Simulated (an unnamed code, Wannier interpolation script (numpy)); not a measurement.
**TiW: cost and accuracy of the Hall conductivities**

Aim: repeat the whole chain for TiW with tighter settings, and see what each step buys.

Calculated with the unnamed code; PBE, plane waves, spinors with spin–orbit coupling; Wannier interpolation.

This is a report of a sequence of runs, with most program output left out.

## Step 1: Starting point

It takes space group Cmmm (No. 65, orthorhombic). Conventional cell: a = 3.187 Å, b = 4.509 Å, c = 4.468 Å, α = 90.00°, β = 90.00°, γ = 90.00°. Nearest to Ti lie 4 W at 2.74 Å and 4 Ti at 2.76 Å. Nearest to W lie 4 Ti at 2.74 Å and 4 W at 2.76 Å. Farther neighbours are not listed.

The cell is taken from the Materials Project. The cell comes from a database of computed structures and need not be a phase that has been made.

## Step 2: Self-consistent run, the unnamed code

Without spin–orbit coupling the spin Hall conductivity of a non-magnetic crystal vanishes, so the run uses two-component states. It also sets the energy scale for the windows of the Wannier step. A path through the zone is solved too, as a test for the model.

Input file input.yaml:

```yaml
crystal:
  lattice:
    - [1.59372522, -2.2546343387, 0.0]
    - [1.59372522, 2.2546343387, 0.0]
    - [0.0, 0.0, 4.4681168022]
  atoms:
    - { symbol: Ti, position: [0.0, 0.0, 0.0] }
    - { symbol: W, position: [0.5, 0.5, 0.5] }
kpoints:
  mp_grid: { grid: [7, 7, 4] }
  band_path:
    path:
      - [0.0, 0.0, 0.0]
      - [-0.5, 0.5, 0.0]
      - [-0.3749150209, 0.6250849791, 0.0]
      - [0.3749150209, 0.3749150209, 0.0]
      - [0.0, 0.0, 0.0]
      - [0.0, 0.0, 0.5]
    npoints: 15
scf:
  occupations: { method: fermi_dirac, width: 0.05 }
  n_extra_bands: 28
  max_iter: 120
hamiltonian:
  xc: pbe
magnetization:
  noncollinear: true
  spin_orbit: true
output:
  write_bands: true
  eigenvalues: true
checkpoint:
  write: ck
```

Command:

```
$ dft run input.yaml --threads 4 --pin off --max-ram 9216MiB --backend cpu --events-out ev --progress --plain --runs-dir out
```

Elapsed: 8.1 s, on 4 threads of Intel Xeon Platinum 8488C (Sapphire Rapids), shared host; peak memory 0.61 GiB.

Read from the output:

- Fermi energy: 17.90 eV

The run, held to time reversal, converged; its Fermi energy lies at 17.90 eV on this program's zero.

## Step 3: Overlaps and projections

Hall sums need up to millions of k-points, far too many to solve directly. Wannier functions carry the Hamiltonian from a coarse mesh to any point. States in the frozen window are kept exactly on the mesh, and the wide outer window gives the s and p orbitals states to project on.

Trial orbitals: Ti 4s, Ti 4p, Ti 3d, W 6s, W 6p and W 5d (36 spinor functions). The windows are counted from the Fermi energy of the run before: outer to 39.1 eV above it, frozen to 2.0 eV.

input.yaml, the sections that differ from step 2:

```yaml
kpoints:
  mp_grid: { grid: [7, 7, 4] }
checkpoint:
  read: ck
output:
  wannier:
    kmesh: [4, 4, 3]
    projections:
      - { species: Ti, l: s, shell: 4 }
      - { species: Ti, l: p, shell: 4 }
      - { species: Ti, l: d, shell: 3 }
      - { species: W, l: s, shell: 6 }
      - { species: W, l: p, shell: 6 }
      - { species: W, l: d, shell: 5 }
    seedname: w
    disentanglement: { window: [10.17, 56.99], frozen_window: [10.17, 19.9] }
# crystal, scf, hamiltonian, magnetization: as in step 2
```

It took 12 s on 4 threads; peak memory 0.59 GiB.

The run wrote the overlaps, projections and energies for the next step.

## Step 4: Berry-phase sums

The spin Berry curvature peaks sharply where spin–orbit coupling splits states near the Fermi energy, so the sum is repeated on finer meshes, and a temperature smooths the occupation step.

A script picks the subspace from the projections, lowers the spread by a short descent, and takes spin and orbital operators from the orthonormalised projections. Pairs of states closer than 0.02 eV are damped in the spin and orbital sums (the key broadening serves the optics alone). Meshes are rounded to multiples of the Wannier mesh, and the results are averaged over the point group, which imposes its zeros and equalities. The tops of the windows are set anew from the energies on the Wannier mesh. 

Input file berry.in:

```
seed = w
model = projections
fermi_energy = 17.89671
temperature = 300
threads = 4
electrons = 10
meshes = 16 16 12  36 36 27  56 56 42
reduce_mesh = true
outer_window = 10.17 56.47
frozen_window = 10.17 19.90
subspace_iterations = 15
spread_steps = 150
start = atomic
broadening = 0.05
bands_file = bands.tsv
path = 0 0 0  -0.5 0.5 0  -0.37491502 0.62508498 0  0.37491502 0.37491502 0  0 0 0  0 0 0.5
check_window = 1.5
```

Command:

```
$ python berry.py berry.in
```

Wall time 63 s (4 threads); peak memory 0.34 GiB.

Counting electrons on the dense mesh moves the Fermi energy by +78 meV from the typed one; the mesh and smearing of the self-consistent run and the miss of the model all enter. All sums of the script use the moved value.

The model follows the run's bands within 1.5 eV of the Fermi energy to 42 meV r.m.s. and 123 meV at worst, inside the 50 and 400 meV that were set as limits.

On the meshes from coarse to fine the spin Hall component z:xy at 300 K reads -561, -594 and -597 (hbar/e) S/cm. The last step changes it by under 1 %, so at the Fermi energy the sum has settled for this model.

T = 300 K, mesh [56, 56, 42]. Spin Hall conductivity against shift of the Fermi energy, zero at the neutral filling; values in (hbar/e) S/cm:

```
shift of the Fermi energy (eV)  z:xy   x:yz   y:zx
                         -1.50  -506    303    112
                         -1.40  -674    371    4.5
                         -1.30  -850    247   -154
                         -1.20  -706    185  -73.1
                         -1.10  -477   74.1  -36.7
                         -1.00  -486  -74.2    8.6
                         -0.90  -572   -219   58.7
                         -0.80  -293   -367    253
                         -0.65  -120   -745    544
                         -0.55  -349   -759    315
                         -0.45  -500   -372   -124
                         -0.35  -583   -120   -407
                         -0.25  -652    -31   -511
                         -0.15  -670     32   -521
                         -0.05  -643   36.5   -406
                          0.00  -597   16.5   -332
                          0.05  -540   -8.1   -278
                          0.15  -457  -63.1   -241
                          0.25  -402   -156   -291
                          0.35  -402   -286   -449
                          0.45  -445   -346   -557
                          0.55  -506   -455   -645
                          0.65  -575   -520   -779
                          0.80  -581   -584   -710
                          0.90  -531   -533   -621
                          1.00  -524   -523   -498
                          1.10  -508   -502   -464
                          1.20  -443   -486   -564
                          1.30  -349   -477   -594
                          1.40  -265   -478   -551
                          1.50  -172   -458   -490
```

## Step 5: SCF on spinors, the unnamed code

The chain is run anew with the self-consistent mesh, the Wannier mesh and the top of the frozen window raised together, so their effects aren't told apart.

input.yaml, the sections that differ from step 3:

```yaml
kpoints:
  mp_grid: { grid: [8, 8, 5] }
  band_path:
    path:
      - [0.0, 0.0, 0.0]
      - [-0.5, 0.5, 0.0]
      - [-0.3749150209, 0.6250849791, 0.0]
      - [0.3749150209, 0.3749150209, 0.0]
      - [0.0, 0.0, 0.0]
      - [0.0, 0.0, 0.5]
    npoints: 15
output:
  write_bands: true
  eigenvalues: true
checkpoint:
  write: ck
# crystal, scf, hamiltonian, magnetization: as in step 3
```

Command:

```
$ dft run input.yaml --threads 4 --pin off --max-ram 9216MiB --backend cpu --events-out ev --progress --plain --runs-dir out
```

Wall time 9.2 s (4 threads); peak memory 0.66 GiB; 34 s of CPU time.

Numbers from this step:

```yaml
fermi_energy: 17.91 eV
```

The run, held to time reversal, converged; its Fermi energy lies at 17.91 eV on this program's zero.

Against the run before, the free energy moves by 10 meV an atom.

## Step 6: Wannier functions

The Wannier step is made anew for this run.

Trial orbitals: Ti 4s, Ti 4p, Ti 3d, W 6s, W 6p and W 5d (36 spinor functions). The windows are counted from the Fermi energy of the run before: outer to 39.1 eV above it, frozen to 3.0 eV.

input.yaml, the sections that differ from step 5:

```yaml
kpoints:
  mp_grid: { grid: [8, 8, 5] }
checkpoint:
  read: ck
output:
  wannier:
    kmesh: [5, 5, 3]
    projections:
      - { species: Ti, l: s, shell: 4 }
      - { species: Ti, l: p, shell: 4 }
      - { species: Ti, l: d, shell: 3 }
      - { species: W, l: s, shell: 6 }
      - { species: W, l: p, shell: 6 }
      - { species: W, l: d, shell: 5 }
    seedname: w
    disentanglement: { window: [10.18, 57.0], frozen_window: [10.18, 20.91] }
# crystal, scf, hamiltonian, magnetization: as in step 5
```

Elapsed: 23 s, on 4 threads; peak memory 0.9 GiB.

The run wrote the overlaps, projections and energies for the next step.

## Step 7: Berry-phase sums

The script again builds its own model from the overlaps and sums it.

Input file berry.in:

```
seed = w
model = projections
fermi_energy = 17.90719
temperature = 300
threads = 4
electrons = 10
meshes = 20 20 12  40 40 24  60 60 36
reduce_mesh = true
outer_window = 10.18 56.53
frozen_window = 10.18 20.91
subspace_iterations = 15
spread_steps = 150
start = atomic
broadening = 0.2
bands_file = bands.tsv
path = 0 0 0  -0.5 0.5 0  -0.37491502 0.62508498 0  0.37491502 0.37491502 0  0 0 0  0 0 0.5
check_window = 1.5
```

Command:

```
$ python berry.py berry.in
```

Run time: 73 s. Hardware: 4 threads; peak memory 0.42 GiB; 3 min of CPU time.

Counting electrons on the dense mesh moves the Fermi energy by +36 meV from the typed one; the mesh and smearing of the self-consistent run and the miss of the model all enter. All sums of the script use the moved value.

The model follows the run's bands within 1.5 eV of the Fermi energy to 20 meV r.m.s. and 96 meV at worst, inside the 50 and 400 meV that were set as limits.

On the meshes from coarse to fine the spin Hall component z:xy at 300 K reads -566, -563 and -563 (hbar/e) S/cm. The last step changes it by under 1 %, so at the Fermi energy the sum has settled for this model.

## Step 8: Self-consistent run, the unnamed code

input.yaml, the sections that differ from step 6:

```yaml
kpoints:
  mp_grid: { grid: [10, 10, 6] }
  band_path:
    path:
      - [0.0, 0.0, 0.0]
      - [-0.5, 0.5, 0.0]
      - [-0.3749150209, 0.6250849791, 0.0]
      - [0.3749150209, 0.3749150209, 0.0]
      - [0.0, 0.0, 0.0]
      - [0.0, 0.0, 0.5]
    npoints: 15
output:
  write_bands: true
  eigenvalues: true
checkpoint:
  write: ck
# crystal, scf, hamiltonian, magnetization: as in step 6
```

Command:

```
$ dft run input.yaml --threads 4 --pin off --max-ram 9216MiB --backend cpu --events-out ev --progress --plain --runs-dir out
```

Elapsed: 10 s, on 4 threads; peak memory 0.77 GiB.

Numbers from this step:

```yaml
fermi_energy: 17.95 eV
```

The run, held to time reversal, converged; its Fermi energy lies at 17.95 eV on this program's zero.

Against the run before, the free energy moves by -1.9 meV an atom.

## Step 9: Wannier functions

Trial orbitals: Ti 4s, Ti 4p, Ti 3d, W 6s, W 6p and W 5d (36 spinor functions). The windows are counted from the Fermi energy of the run before: outer to 39.1 eV above it, frozen to 4.0 eV.

input.yaml, the sections that differ from step 8:

```yaml
kpoints:
  mp_grid: { grid: [10, 10, 6] }
checkpoint:
  read: ck
output:
  wannier:
    kmesh: [7, 7, 4]
    projections:
      - { species: Ti, l: s, shell: 4 }
      - { species: Ti, l: p, shell: 4 }
      - { species: Ti, l: d, shell: 3 }
      - { species: W, l: s, shell: 6 }
      - { species: W, l: p, shell: 6 }
      - { species: W, l: d, shell: 5 }
    seedname: w
    disentanglement:
      window: [10.18, 57.04]
      frozen_window: [10.18, 21.95]
      conv_tol: 1.0e-07
      mix: 1.0
    minimise: true
    conv_tol: 1.0e-05
    max_iter: 1500
    write_tb: true
# crystal, scf, hamiltonian, magnetization: as in step 8
```

Run time: 56 s. Hardware: 4 threads; peak memory 1.6 GiB.

This step gave:

```
gauge-invariant spread                         : 32.89 Å²
total spread                                   : 39.79 Å²
line searches of the spread                    : 39
subspace iterations                            : 148
mean miss of frozen states between mesh points : 0.001934 eV
```

## Step 10: Berry-phase sums

Input file berry.in:

```
seed = w
model = projections
fermi_energy = 17.95131
temperature = 300
threads = 4
electrons = 10
meshes = 21 21 12  42 42 24  63 63 36
reduce_mesh = true
outer_window = 10.18 56.46
frozen_window = 10.18 21.95
subspace_iterations = 15
spread_steps = 150
start = atomic
broadening = 0.05
bands_file = bands.tsv
path = 0 0 0  -0.5 0.5 0  -0.37491502 0.62508498 0  0.37491502 0.37491502 0  0 0 0  0 0 0.5
check_window = 1.5
```

Command:

```
$ python berry.py berry.in
```

Wall time 1.7 min (4 threads); peak memory 0.91 GiB.

The model follows the run's bands within 1.5 eV of the Fermi energy to 7.5 meV r.m.s. and 29 meV at worst, inside the 50 and 400 meV that were set as limits.

On the meshes from coarse to fine the spin Hall component z:xy at 300 K reads -546, -535 and -538 (hbar/e) S/cm. The last step changes it by under 1 %, so at the Fermi energy the sum has settled for this model.

## Step 11: Trends

```
                               run  spin Hall conductivity ((hbar/e) S/cm)  miss along the path near the Fermi energy, r.m.s. (eV)  core-minutes
  420 eV, SCF 7×7×4, Wannier 4×4×3                                    -597                                                  0.0423           5.5
  420 eV, SCF 8×8×5, Wannier 5×5×3                                    -563                                                  0.0196           7.0
420 eV, SCF 10×10×6, Wannier 7×7×4                                    -538                                                 0.00754            11
```

The runs together, line y:zx. The spin Hall conductivity, y:zx by shift of the Fermi energy, zero at the neutral filling; values in (hbar/e) S/cm:

```
shift of the Fermi energy (eV)  420 eV, SCF 7×7×4, Wannier 4×4×3  420 eV, SCF 8×8×5, Wannier 5×5×3  420 eV, SCF 10×10×6, Wannier 7×7×4
                         -1.50                               112                              97.4                                70.2
                         -1.40                               4.5                               171                                 122
                         -1.30                              -154                              20.2                               -96.5
                         -1.20                             -73.1                             -42.7                               -43.7
                         -1.10                             -36.7                              24.1                                29.9
                         -1.00                               8.6                              20.7                                28.1
                         -0.90                              58.7                              43.5                                  72
                         -0.80                               253                               185                                 215
                         -0.65                               544                               346                                 339
                         -0.55                               315                               231                                 195
                         -0.45                              -124                              -119                               -84.1
                         -0.35                              -407                              -322                                -311
                         -0.25                              -511                              -438                                -452
                         -0.15                              -521                              -472                                -494
                         -0.05                              -406                              -389                                -390
                          0.00                              -332                              -326                                -319
                          0.05                              -278                              -282                                -265
                          0.15                              -241                              -246                                -202
                          0.25                              -291                              -268                                -210
                          0.35                              -449                              -393                                -361
                          0.45                              -557                              -582                                -560
                          0.55                              -645                              -657                                -670
                          0.65                              -779                              -729                                -731
                          0.80                              -710                              -693                                -676
                          0.90                              -621                              -562                                -558
                          1.00                              -498                              -472                                -472
                          1.10                              -464                              -476                                -462
                          1.20                              -564                              -578                                -554
                          1.30                              -594                              -643                                -618
                          1.40                              -551                              -571                                -560
                          1.50                              -490                              -470                                -494
```

## Step 12: What came out

```
spin Hall conductivity z:xy, 420 eV, SCF 7×7×4, Wannier 4×4×3   : -597 (hbar/e) S/cm
spin Hall conductivity z:xy, 420 eV, SCF 8×8×5, Wannier 5×5×3   : -563 (hbar/e) S/cm
spin Hall conductivity z:xy, 420 eV, SCF 10×10×6, Wannier 7×7×4 : -538 (hbar/e) S/cm
```

What this shows: From the first to the last of the runs compared the spin Hall conductivity goes from -597 to -538 (hbar/e) S/cm, at 2.1 times the cost; the last two runs agree within 5 %. Some of the Wannier steps also ran the program's own minimisation, which adds to their cost and isn't used in the sums. Only the intrinsic part is computed; wherever there are carriers, scattering adds side-jump and skew parts of either sign. The cell comes from a database of computed structures and need not be a phase that has been made.

[Logs and program files are shortened in this print: banners, set-up blocks, solver, clock and traceback lines can be left out without a mark of their own.]

[Logs are printed without paths, hosts, clocks, repeated set-up lines and the standing remarks that a program may print on its own settings, such as how far it seeks lower states.]

[Hosts, paths, dates, database ids (printed as entryN), source tags and the programs' standing remarks are cut or masked in the printed files.]

[Where a cell is said to come from a database of computed structures, the database is the Materials Project.]

[Lattice constants of own cells that a recipe calls measured were typed without a cited source.]
